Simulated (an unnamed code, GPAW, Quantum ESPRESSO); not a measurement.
# Bands by layer and vacuum level of bilayer MgCl2, part 7 of 7

How far below the vacuum do the levels of bilayer MgCl2 lie, and where along the normal do they sit?

unnamed code, Quantum ESPRESSO 7.5 and GPAW 26.7.0; DFT, PBEsol, plane-wave PAW, default files, scalar-relativistic (the session's first sound run).

So far, gap on the k-mesh (eV): step 3 (relaxing the atoms, PBEsol) 5.04; step 4 (bands by layer, PBEsol) 5.04; step 5 (the same cell in Quantum ESPRESSO) 5.04; step 9 (GPAW, plane waves, PBEsol, GPAW) 5.05.

## (10) GPAW with atomic orbitals

This step: DFT, PBEsol, PAW datasets of GPAW, numerical atomic orbitals (LCAO), scalar-relativistic (GPAW 26.7.0).

An atomic-orbital basis pays off in large cells; this run shows what it costs in accuracy.

Contents of run.py:

```python
import json
import numpy as np
from ase import Atoms
from ase.parallel import paropen
from gpaw import GPAW, PW, FermiDirac, Mixer, MixerDif, setup_paths

setup_paths.insert(0, '.')
atoms = Atoms(['Cl', 'Mg', 'Cl', 'Cl', 'Mg', 'Cl'],
              cell=[[3.933483, 0.0, 0.0], [0.0, 3.933483, 0.0], [0.0, 0.0, 23.326278]],
              scaled_positions=[[0.0, 0.5, 0.660348], [0.5, 0.5, 0.604545], [0.5, 0.0, 0.549298], [-0.0, 0.5, 0.450702], [0.5, 0.5, 0.395455], [0.5, 0.0, 0.339652]],
              pbc=(True, True, True))
params = dict(mode='lcao',
              xc='PBEsol',
              kpts={'size': (8, 8, 1), 'gamma': True},
              occupations=FermiDirac(0.02),
              nbands=-10,
              maxiter=200,
              txt='gs.txt',
              basis='dzp',
              h=0.2,
              mixer=Mixer(0.05, 8, 80))
atoms.calc = calc = GPAW(**params)
atoms.get_potential_energy()
ef = calc.get_fermi_level()
nk, ns = len(calc.get_ibz_k_points()), calc.get_number_of_spins()
out = dict(free=atoms.get_potential_energy(force_consistent=True), ef=ef, nel=calc.get_number_of_electrons(), cell=atoms.cell[:], frac=atoms.get_scaled_positions(wrap=False),
           eig=[[calc.get_eigenvalues(k, s) for k in range(nk)] for s in range(ns)], forces=atoms.get_forces(apply_constraint=False))
out['v'] = calc.get_electrostatic_potential().mean(axis=(0, 1))
out['site_potential'] = calc.get_atomic_electrostatic_potentials()
dos = calc.dos(shift_fermi_level=False)
e = ef + np.arange(-30, 12, 0.05)
out['e'], out['dos'] = e - ef, dos.raw_dos(e, width=0.12)
kpts = [[0.5, 0.5, 0.0], [0.475, 0.475, 0.0], [0.45, 0.45, 0.0], [0.425, 0.425, 0.0], ..., [0.5, 0.464286, 0.0]]  # list cut here
bands = calc.fixed_density(kpts=kpts, symmetry='off', txt='bands.txt')
out['band_e'] = [[bands.get_eigenvalues(k, s) for k in range(len(kpts))] for s in range(ns)]
bands.write('bands.gpw', mode='all')
with paropen('out.json', 'w') as f:
    json.dump(out, f, default=lambda a: a.tolist())
```

Started as:

```sh
$ gpaw-setup -f PBEsol Cl > setup.log
$ gpaw-setup -f PBEsol Mg > setup.log
$ OMP_NUM_THREADS=1 mpirun -n 4 gpaw python run.py > run.log
```

Numbers of over 12 decimals in the logs are rounded to 6 here.

The program printed:

```text
__  _  _
 | _ |_)|_||  |
 |__||  | ||/\| - 26.7.0

units:  Angstrom and eV
cores:  4
OpenMP: True

Versions:

Paths:

Git-hashes:

OMP_NUM_THREADS: 1

Environment variables:
  GPAW_CPUPY:          False
  GPAW_DEBUG:          False
  GPAW_MPI_BACKEND:    cgpaw
  GPAW_MPI_OPTIONS:    None
  GPAW_NO_C_EXTENSION: False
  GPAW_NO_GPU_MPI:     False
  GPAW_TRACE:          False
  GPAW_USE_GPUS:       False

Input parameters:
  mode=LCAO(),
  basis={'default': 'dzp'},
  h=0.2,
  kpts=MonkhorstPack(size=(8, 8, 1), gamma=True),
  maxiter=200,
  mixer=Pulay(name='pulay', nmaxold=8, beta=0.05, weight=80, sigma=0.015, g_ss=None),
  nbands=-10,
  occupations=Occupations(name='fermi-dirac', width=0.02, fixmagmom=False),
  xc=XC(name='PBEsol')
   .---------.
  /|         |
 * |         |
 | |         |
 | |         |
 | |         |
 | |         |
 | |         |
 | |         |
 | |         |
 | |         |
 |Cl         |
 | |   Mg    |
 | |         |
 | |         |
 | |  Cl     |
[...]
|Cl         |
[...]
| |   Mg    |
[...]
| |  Cl     |
[...]
| .---------.
 |/         /
 *---------*

Atoms  # Å, Bohr magnetons
|   | symbol |        x |        y |         z |    initial magnetic moments |
|---|--------|----------|----------|-----------|-----------------------------|
| 0 |     Cl | 0.000000 | 1.966741 | 15.403461 | ( 0.0000,  0.0000,  0.0000) |
| 1 |     Mg | 1.966741 | 1.966741 | 14.101785 | ( 0.0000,  0.0000,  0.0000) |
| 2 |     Cl | 1.966741 | 0.000000 | 12.813078 | ( 0.0000,  0.0000,  0.0000) |
| 3 |     Cl | 0.000000 | 1.966741 | 10.513200 | ( 0.0000,  0.0000,  0.0000) |
| 4 |     Mg | 1.966741 | 1.966741 |  9.224493 | ( 0.0000,  0.0000,  0.0000) |
| 5 |     Cl | 1.966741 | 0.000000 |  7.922817 | ( 0.0000,  0.0000,  0.0000) |

Unit cell  # Å
| periodic |        x |        y |         z |   lengths |    angles |
|----------|----------|----------|-----------|-----------|-----------|
|      yes | 3.933483 | 0.000000 |  0.000000 |  3.933483 | 90.000000 |
|      yes | 0.000000 | 3.933483 |  0.000000 |  3.933483 | 90.000000 |
|      yes | 0.000000 | 0.000000 | 23.326278 | 23.326278 | 90.000000 |

Number of symmetries: 8
Symmetry operations  # r_c * U_cc + t_c -> r_c
|   | kind |            matrix            |
|---|------|------------------------------|
| 0 |  E   |  1, 0, 0,  0, 1, 0,  0, 0, 1 |
| 1 |  σ   |  1, 0, 0,  0,-1, 0,  0, 0, 1 |
| 2 |  C2  |  0, 1, 0,  1, 0, 0,  0, 0,-1 |
| 3 |  S4  |  0, 1, 0, -1, 0, 0,  0, 0,-1 |
| 4 |  S4  |  0,-1, 0,  1, 0, 0,  0, 0,-1 |
| 5 |  C2  |  0,-1, 0, -1, 0, 0,  0, 0,-1 |
| 6 |  σ   | -1, 0, 0,  0, 1, 0,  0, 0, 1 |
| 7 |  C2  | -1, 0, 0,  0,-1, 0,  0, 0, 1 |

BZ-sampling:
  Number of BZ points: 64
  Number of IBZ points: 15

  Monkhorst-Pack size: [8, 8, 1]
  Monkhorst-Pack shift: [0.0625, 0.0625, 0.0]

K-points  # in reciprocal-cell coordinates
|     |                                coordinates |     weight |
|-----|--------------------------------------------|------------|
|   0 | (  0.00000000,   0.00000000,   0.00000000) | 0.01562500 |
|   1 | (  0.12500000,   0.00000000,   0.00000000) | 0.06250000 |
|   2 | (  0.12500000,   0.12500000,   0.00000000) | 0.06250000 |
|   3 | (  0.25000000,   0.00000000,   0.00000000) | 0.06250000 |
|   4 | (  0.25000000,   0.12500000,   0.00000000) | 0.12500000 |
|   5 | (  0.25000000,   0.25000000,   0.00000000) | 0.06250000 |
|   6 | (  0.37500000,   0.00000000,   0.00000000) | 0.06250000 |
|   7 | (  0.37500000,   0.12500000,   0.00000000) | 0.12500000 |
|   8 | (  0.37500000,   0.25000000,   0.00000000) | 0.12500000 |
|   9 | (  0.37500000,   0.37500000,   0.00000000) | 0.06250000 |
| ... |                                            |            |
[...]
basis functions: 90
Spin-components: 1 (collinear spins)
Bands:           34
Projectors:      30
Spin-degeneracy: 2
Datatype:        <class 'complex'>

  Storage: CPU
  Wave functions: 734_400 bytes (183_600 per core)

Parallelization:
  kpt:    4
  domain: 1
  band:   1

Density:
  Valence electrons: 48.0
  Components: 1
  Grid points: [ 20  20 116]
  Charge: 0.0  # |e|

Potential:
  Grid points: [ 20  20 116]

species:
  Cl:
    name:    Chlorine
    Z:       17.0
    valence: 7
    core:    10
    charge:  0.0  # [|e|]
    compensation charges:
      type: gauss
      rc: 0.25  # [Å]
      lmax: 2
    cutoffs:
      filter: 1.40  # [Å]
      core: 1.49  # [Å]
    projectors
    | kind |    occ | energy [eV] | rcut [Å] |
    |------|--------|-------------|----------|
    |   3s |  2.000 |     -20.615 |    0.794 |
    |   3p |  5.000 |      -8.561 |    0.794 |
    |    s |        |       6.597 |    0.794 |
    |    p |        |      18.651 |    0.794 |
    |    d |        |       0.000 |    0.794 |

    LCAO basis set for Cl:
      Name: dzp
      File: Cl.dzp.basis.gz
      Number of radial functions: 5
      Number of spherical harmonics: 13
        l=0, rc=5.1719 Bohr: 3s-sz confined orbital
        l=1, rc=6.2656 Bohr: 3p-sz confined orbital
        l=0, rc=2.8281 Bohr: 3s-dz split-valence wave
        l=1, rc=3.5156 Bohr: 3p-dz split-valence wave
        l=2, rc=6.2656 Bohr: d-type Gaussian polarization
[...]
basis functions: 90
Spin-components: 1 (collinear spins)
Bands:           34
Projectors:      30
Spin-degeneracy: 2
Datatype:        <class 'complex'>

  Storage: CPU
  Wave functions: 734_400 bytes (183_600 per core)

Parallelization:
  kpt:    4
  domain: 1
  band:   1

Density:
  Valence electrons: 48.0
  Components: 1
  Grid points: [ 20  20 116]
  Charge: 0.0  # |e|

Potential:
  Grid points: [ 20  20 116]

species:
  Cl:
    name:    Chlorine
    Z:       17.0
    valence: 7
    core:    10
    charge:  0.0  # [|e|]
    compensation charges:
      type: gauss
      rc: 0.25  # [Å]
      lmax: 2
    cutoffs:
      filter: 1.40  # [Å]
      core: 1.49  # [Å]
    projectors
    | kind |    occ | energy [eV] | rcut [Å] |
    |------|--------|-------------|----------|
    |   3s |  2.000 |     -20.615 |    0.794 |
    |   3p |  5.000 |      -8.561 |    0.794 |
    |    s |        |       6.597 |    0.794 |
    |    p |        |      18.651 |    0.794 |
    |    d |        |       0.000 |    0.794 |

    LCAO basis set for Cl:
      Name: dzp
      File: Cl.dzp.basis.gz
      Number of radial functions: 5
      Number of spherical harmonics: 13
        l=0, rc=5.1719 Bohr: 3s-sz confined orbital
        l=1, rc=6.2656 Bohr: 3p-sz confined orbital
        l=0, rc=2.8281 Bohr: 3s-dz split-valence wave
        l=1, rc=3.5156 Bohr: 3p-dz split-valence wave
        l=2, rc=6.2656 Bohr: d-type Gaussian polarization
      Number of RI-basis functions 0

  Mg:
    name:    Magnesium
    Z:       12.0
    valence: 10
    core:    2
    charge:  0.0  # [|e|]
    compensation charges:
      type: gauss
      rc: 0.33  # [Å]
      lmax: 2
    cutoffs:
      filter: 1.86  # [Å]
      core: 0.54  # [Å]
    projectors
    | kind |    occ | energy [eV] | rcut [Å] |
    |------|--------|-------------|----------|
    |   2s |  2.000 |     -79.588 |    1.090 |
    |   3s |  2.000 |      -4.679 |    1.090 |
    |   2p |  6.000 |     -46.550 |    1.085 |
    |   3p |  0.000 |      -1.306 |    1.085 |
    |    d |        |       0.000 |    1.037 |

    LCAO basis set for Mg:
      Name: dzp
      File: Mg.dzp.basis.gz
      Number of radial functions: 9
      Number of spherical harmonics: 19
        l=0, rc=2.7969 Bohr: 2s-sz confined orbital
        l=0, rc=9.2344 Bohr: 3s-sz confined orbital
        l=1, rc=3.1406 Bohr: 2p-sz confined orbital
        l=1, rc=12.7188 Bohr: 3p-sz confined orbital
        l=0, rc=1.8125 Bohr: 2s-dz split-valence wave
        l=0, rc=5.5156 Bohr: 3s-dz split-valence wave
        l=1, rc=2.0938 Bohr: 2p-dz split-valence wave
        l=1, rc=7.7969 Bohr: 3p-dz split-valence wave
        l=1, rc=9.2344 Bohr: p-type Gaussian polarization
      Number of RI-basis functions 0

Reference energy: -61019.787420  # eV

eigensolver:
  <gpaw.new.lcao.eigensolver.LCAOEigensolver object at 0x1062a5288080>
density mixing:
  Pulay-Mixer
  Linear mixing parameters: 0.05
  Old densities: 8
  Fourier metric: weight=80, sigma=0.015

occupation numbers:
  Fermi-Dirac:
    width: 0.0200  # eV

FastPoissonSolver using
    Stencil: 6*3+1=19 point O(h^6) finite-difference Laplacian
    FFT axes: [np.int64(0), np.int64(1), np.int64(2)]
    FST axes: []

xc functional:
  name: PBEsol with 2 nearest neighbor stencil
interpolation: tri-quintic # 5. degree polynomial

convergence criteria:
- Maximum [total energy] change in last 3 cyles: 0.0005 eV / valence electron
- Maximum integral of absolute [dens]ity change: 0.0001 electrons / valence electron
- Maximum integral of absolute [eigenst]ate change: 4e-08 eV^2 / valence electron
maximum number of iterations: 200

SCF iterations
|iter     |      energy | eigst |  dens |
|---------|-------------|-------|-------|
|iter:   1|  -20.171339 |      c|       |
|iter:   2|  -20.126956 |      c| -1.34 |
|iter:   3|  -19.918229 |      c| -1.36 |
|iter:   4|  -19.903843 |      c| -1.77 |
|iter:   5|  -19.903752c|      c| -2.46 |
|iter:   6|  -19.903720c|      c| -2.65 |
|iter:   7|  -19.903641c|      c| -3.07 |
|iter:   8|  -19.903582c|      c| -3.32 |
|iter:   9|  -19.903576c|      c| -3.70 |
|iter:  10|  -19.903574c|      c| -4.05c|

Converged in 10 steps
Energy contributions relative to reference atoms: (reference = -61019.787420)

Energy contributions:
  Kinetic:          42.589666
  Coulomb:         -39.041565
  Zero:              0.399665
  External:          0.000000
  Xc:              -23.851339
  Entropy:          -0.000000
  Spinorbit:         0.000000
  ----------------------------
  Free energy:     -19.903574
  Extrapolated:    -19.903574

dipole moment: (-29.465025, -29.465025, 0.000000)  # |e|*Ang

Fermi level: -2.001
Eigenvalues  # (at kpt = [0.000, 0.000, 0.000])
| band index |      eig [eV] | occ [0-2] |
|------------|---------------|-----------|
|          0 |       -78.221 |     2.000 |
|        ... |               |           |
|         16 |        -6.154 |     2.000 |
|         17 |        -6.154 |     2.000 |
|         18 |        -5.673 |     2.000 |
|         19 |        -5.117 |     2.000 |
|         20 |        -4.891 |     2.000 |
|         21 |        -4.891 |     2.000 |
|         22 |        -4.756 |     2.000 |
|         23 |        -4.756 |     2.000 |
|         24 |         0.265 |     0.000 |
[...]
|         28 |         4.903 |     0.000 |
|         29 |         5.324 |     0.000 |
|         30 |         5.874 |     0.000 |
|         31 |         6.265 |     0.000 |
|        ... |               |           |
|         33 |         6.281 |     0.000 |

Gap: 4.964 eV
Transition (v -> c):
  (s=0, k=10, n=23, [0.50, 0.00, 0.00]) -> (s=0, k=0, n=24, [0.00, 0.00, 0.00])
Direct/indirect transitions are different
Direct gap: 5.020 eV
Transition at: (s=0, k=0, n=23, [0.00, 0.00, 0.00])

Forces  # eV/Ang
|        x |       y |        z |
|----------|---------|----------|
|  0.00000 | 0.00000 |  0.18322 |  # Cl   0
|  0.00000 | 0.00000 |  0.03178 |  # Mg   1
|  0.00000 | 0.00000 | -0.23695 |  # Cl   2
|  0.00000 | 0.00000 |  0.23695 |  # Cl   3
|  0.00000 | 0.00000 | -0.03178 |  # Mg   4
| -0.00000 | 0.00000 | -0.18322 |  # Cl   5

```

Numbers from this step:

```
free energy                                                         : -19.90 eV
Fermi energy                                                        : -2.001 eV
gap on the k-mesh                                                   : 4.964 eV
ionisation potential, upper face                                    : 8.082 eV
upper vacuum level less the lowest empty level (Kohn–Sham affinity) : 3.118 eV
ionisation potential, lower face                                    : 8.082 eV
```

A(k,E), total over k along the path and E. Zero: valence-band maximum.

Ten even steps from '0' (0.02 eV⁻¹) to '9' (7.12 eV⁻¹), each cell a mean:
```
000000122124432002332220000000
000000002221111232000000000000
000000000111111200000000000000
000000000012221000000000000000
000000000000000000000000000000
000000000000000000000000000000
000000000000000000000000000000
000000000000000000000000000000
000000000000000000000000000000
000000000000000000000000000000
000000000000000000000000000000
000000000000000000000000000000
111122334556665555555543221111
334455666665556654444455554333
998765544333333345555555678899
566666555678988776666666655665
333333446654445432222222343333
111124431000000133221111111111
333321000000000000123333333333
000000000000000000000000000000
000000000000000000000000000000
000000000000000000000000000000
```
Columns: k along the path (Å⁻¹) from 0 to 2.73; rows upwards: E (eV) from -5.00 to 6.8.

Peaks of A(k,E) at the labelled points: for each region the eleven nearest the zero at most, each over 6 % of that point's highest, and the highest may be left out; weight and spread sum the levels within three half widths or 0.3 eV, so near peaks share levels. Peaks of the spectral function, the first 40 of 79 rows:

```csv
point,weight on,E (eV),A (1/eV),weight near the peak,rms spread of levels (eV)
M,total,-3.36,3.486,1,0
M,total,-3.02,3.545,1,0
M,total,-2.18,3.651,1,0
M,total,-1.76,4.374,2,0.108
M,total,-1.56,4.711,2,0.108
M,total,-1.18,9.953,5,0.097
M,total,-1,9.454,5,0.097
M,total,-0.62,4.18,1,0
M,total,-0.18,3.575,1,0
M,top,-3.36,0.748,0.202,0
M,top,-3.02,1.186,0.346,0
M,top,-2.18,1.227,0.35,0
M,top,-1.76,0.966,0.367,0.106
M,top,-1.56,0.88,0.367,0.106
M,top,-1,3.689,1.635,0.09
M,top,-0.62,1.551,0.385,0
M,top,-0.18,0.656,0.163,0
M,middle,-3.36,1.989,0.595,0
M,middle,-3.02,1.173,0.307,0
M,middle,-2.18,1.196,0.301,0
M,middle,-1.76,2.442,1.266,0.107
M,middle,-1.56,2.951,1.266,0.107
M,middle,-1.2,4.816,1.731,0.075
M,middle,-0.62,1.079,0.229,0
M,middle,-0.18,2.264,0.675,0
Γ,total,-2.08,4.063,2,0.132
Γ,total,-1.82,5.247,4,0.199
Γ,total,-1.6,9.081,5,0.139
Γ,total,-1.46,8.795,4,0.079
Γ,total,-0.98,3.933,1,0
Γ,total,-0.4,5,3,0.106
Γ,total,-0.16,9.431,5,0.132
Γ,total,-0.08,9.254,4,0.068
Γ,total,4.96,3.26,1,0
Γ,total,5.72,3.309,1,0
Γ,total,6.66,6.412,2,0.003
Γ,top,-2.08,1.034,0.593,0.13
Γ,top,-1.82,1.55,0.824,0.184
Γ,top,-1.46,3.126,1.095,0.065
Γ,top,-0.98,1.42,0.375,0
```

The planar mean, electrostatic potential oscillates, so the rows of the table below give means over windows of 1 Å about each position, cut where the curve ends. Its maxima inside the range that stand out by 2 % of the span (Å: eV): 8.6: 0.522, 9.8: 0.406, 11.7: 6.93, 13.6: 0.406, 14.7: 0.522. Its minima: 7.9: -6.72, 9.3: -1.72, 10.5: -6.65, 12.9: -6.65, 14.1: -1.72, 15.4: -6.72.

From the valence-band maximum. Table of planar mean, electrostatic potential by z; means over each step:

z (Å), planar mean, electrostatic potential (eV) and a bar from the least value:
```
        0       8.08 ##############################
        1       8.08 ##############################
        2       8.08 ##############################
        3       8.08 ##############################
        4       8.08 ##############################
        5       8.08 ##############################
        6       8.03 ##############################
        7       5.98 ########################
        8      -3.38 
        9      -0.67 #######
       10      -1.90 ####
       11       1.19 ############
       12       4.88 ######################
       13      -3.36 
       14      -0.76 #######
       15      -2.49 ##
       16       2.70 ################
       17       7.88 #############################
       18       8.08 ##############################
       19       8.08 ##############################
       20       8.08 ##############################
       21       8.08 ##############################
       22       8.08 ##############################
       23       8.08 ##############################
```

The DOS has structure finer than the step of the table below, so its rows give means over 0.5 eV, whole bins alone (the curve runs from -14.6 to 7.95 eV). Peaks (eV: height): -12.75: 22.3, -2.95: 5.54, -1.55: 14.8, -0.95: 12.0, -0.15: 17.9, 6.85: 4.11.

DOS against E, zero at the valence-band maximum; means over each step:

```csv
E (eV),DOS (states/eV/cell)
-14.0,0
-13.5,0.307
-13.0,10.0
-12.5,5.65
-12.0,0
-11.5,0
-11.0,0
-10.5,0
-10.0,0
-9.5,0
-9.0,0
-8.5,0
-8.0,0
-7.5,0
-7.0,0
-6.5,0
-6.0,0
-5.5,0
-5.0,0
-4.5,0
-4.0,0
-3.5,0.403
-3.0,4.15
-2.5,2.71
-2.0,5.98
-1.5,10.8
-1.0,8.53
-0.5,7.09
0.0,8.35
0.5,0.00170
1.0,0
1.5,0
2.0,0
2.5,0
3.0,0
3.5,0
4.0,0
4.5,6.0e-4
5.0,0.157
5.5,0.445
6.0,1.05
6.5,1.85
7.0,3.35
7.5,3.02
```

Levels are drawn here with a half width of 0.1 eV, so heights of A(k,E) don't compare between steps with other widths.

## (11) One cell, several programs

Same cell, functional and SCF mesh; potentials, basis and cutoffs are each program's own. Levels count from each run's own zero. The LCAO run uses a double-zeta polarised basis, which isn't converged: its levels can miss those of plane waves by tenths of an eV or more, filled ones included.

```csv
quantity,unnamed code,QE,GPAW,GPAW LCAO
"ionisation potential, upper face (eV)",8.05,8.05,8.05,8.08
level at M (eV),-1.09,-1.09,-1.09,-1.11
level at M (eV),-0.87,-0.87,-0.87,-0.99
level at M (eV),-0.62,-0.62,-0.62,-0.62
level at M (eV),-0.17,-0.17,-0.17,-0.18
level at Γ (eV),-0.92,-0.92,-0.92,-0.97
level at Γ (eV),-0.36,-0.36,-0.36,-0.42
level at Γ (eV),-0.15,-0.15,-0.15,-0.19
level at Γ (eV),-0.02,-0.02,-0.02,-0.06
level at X (eV),-0.62,-0.62,-0.62,-0.69
level at X (eV),-0.14,-0.14,-0.14,-0.19
level at X (eV),-0.07,-0.07,-0.07,-0.05
level at X (eV),0.00,0.00,0.00,0.00
```

## (12) What came out

| Quantity | Value |
| --- | --- |
| ionisation potential | 8.05 eV |
| electron affinity (Kohn–Sham) | 3.01 eV |

The valence top of bilayer MgCl2 lies 8.05 eV below the vacuum and the lowest empty level 3.01 eV. The gap on the path is nearly direct (the least direct gap, at Γ, is within 0.03 eV). The scalar-relativistic gap is 0.27 eV wider than in the crystal as given, the usual direction, since the bands that disperse along the stacking narrow in few sheets; relaxation of the sheet may add to it. At 21.2 eV the valence spectrum has its highest listed peaks within 10.8 eV at 0.2 eV (Cl 3p), 0.8 eV (Cl 3p), 1.4 eV (Cl 3p) and 2.6 eV (Cl 3p). At 1486.7 eV the valence spectrum has its highest listed peaks within 13 eV at 0.2 eV (Cl 3p), 0.8 eV (Cl 3p), 1.4 eV (Cl 3p) and 12.7 eV (Cl 3s). The shell named is the one with most of the intensity, cross sections included, not always the one with most states there. In the main run, from 1486.7 eV towards hard X-rays the Cl 3s share grows by 32 points, as its cross section falls more slowly with photon energy than those of the shells it gains on. The plane-wave programs agree on the ionisation potential, upper face to 0.01 eV. Over the 12 levels in this table, those of QE differ from the unnamed code's by 0.000 eV on average and 0.001 eV at most, matching each to the nearest level within 0.3 eV. Over the 12 levels in this table, those of GPAW differ from the unnamed code's by 0.000 eV on average and 0.001 eV at most, matching each to the nearest level within 0.3 eV. Over the 12 levels in this table, those of GPAW LCAO differ from the unnamed code's by 0.038 eV on average and 0.114 eV at most, matching each to the nearest level within 0.3 eV. The structure comes from a computed Materials Project entry, not from a measurement. The in-plane lattice is the parent's, not this functional's own, and band edges are sensitive to such strain. The affinity uses the Kohn–Sham gap, which is too small, so the true affinity is lower and the true ionisation potential usually higher.

[Logs are printed without paths, hosts, clocks, repeated set-up lines and the standing remarks that a program may print on its own settings, such as how far it seeks lower states.]

[Hosts, paths, dates, database ids (printed as entryN), source tags and the programs' standing remarks are cut or masked in the printed files.]

[Maps of the electrostatic potential energy from the unnamed code leave out the sawtooth potential of an applied field or a dipole correction, so their vacuum need not be flat; work functions include it.]
